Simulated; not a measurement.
G0W0 rungs for BN (P6_3/mmc).

The database entry behind the starting cell differs from later determinations by our own check (about 0.3 % short, minor phase), so it need not match the best structure at ambient conditions.

```
B N
1.0
     2.49824    0.00000    0.00000
    -1.24912    2.16354    0.00000
     0.00000    0.00000    6.63570
B N
2 2
Direct
  0.33333 0.66667 0.25000
  0.66667 0.33333 0.75000
  0.33333 0.66667 0.75000
  0.66667 0.33333 0.25000
```

The cell and positions come from the Crystallography Open Database and are kept as given unless a step says otherwise. PAW set soft_2, made with PBE.

Runs so far (start PBE, default PAW files, 9×9×2 mesh). Times are wall times on 1 × NVIDIA H100 80GB HBM3 (shared by 6 runs) with 2 threads of AMD EPYC 7R13 (Zen 3), shared host, good to a factor of about two.

```tsv
bands summed	cutoff (eV)	gap on the mesh (eV)	time
45	60	5.827	9.5 s
115	120	5.919	15 s
```

Q: What should the next rung give, with 238 bands and screening to 200 eV, and where is the limit?

The error falls about as one over the bands when the cutoff rises with them. A line through the two highest rungs given predicts 5.949 eV; the run gave 6.066 eV, a miss of 0.116 eV, so the law fails here: the steps don't follow it yet. The two highest rungs put the limit near 6.203 eV, the pair below near 5.978 eV; neither can be trusted until a further rung is run.

Gaps are over the mesh's points; an edge off the mesh would be missed. Limits: not at the basis limit; coarse k mesh.

[Paths, hosts, dates, memory and timing lines, banners, echoed tables and standing remarks are left out of the program output.]

[Logs are printed without paths, hosts, clocks, repeated set-up lines and the standing remarks that a program may print on its own settings, such as how far it seeks lower states.]

[Runs of the session that timed out or met a known fault of the program may be left out.]

[Cells called generated may have been cut or substituted from an entry of the Crystallography Open Database or the Materials Project.]

[Hosts, paths, dates, database ids (printed as entryN), source tags and the programs' standing remarks are cut or masked in the printed files.]
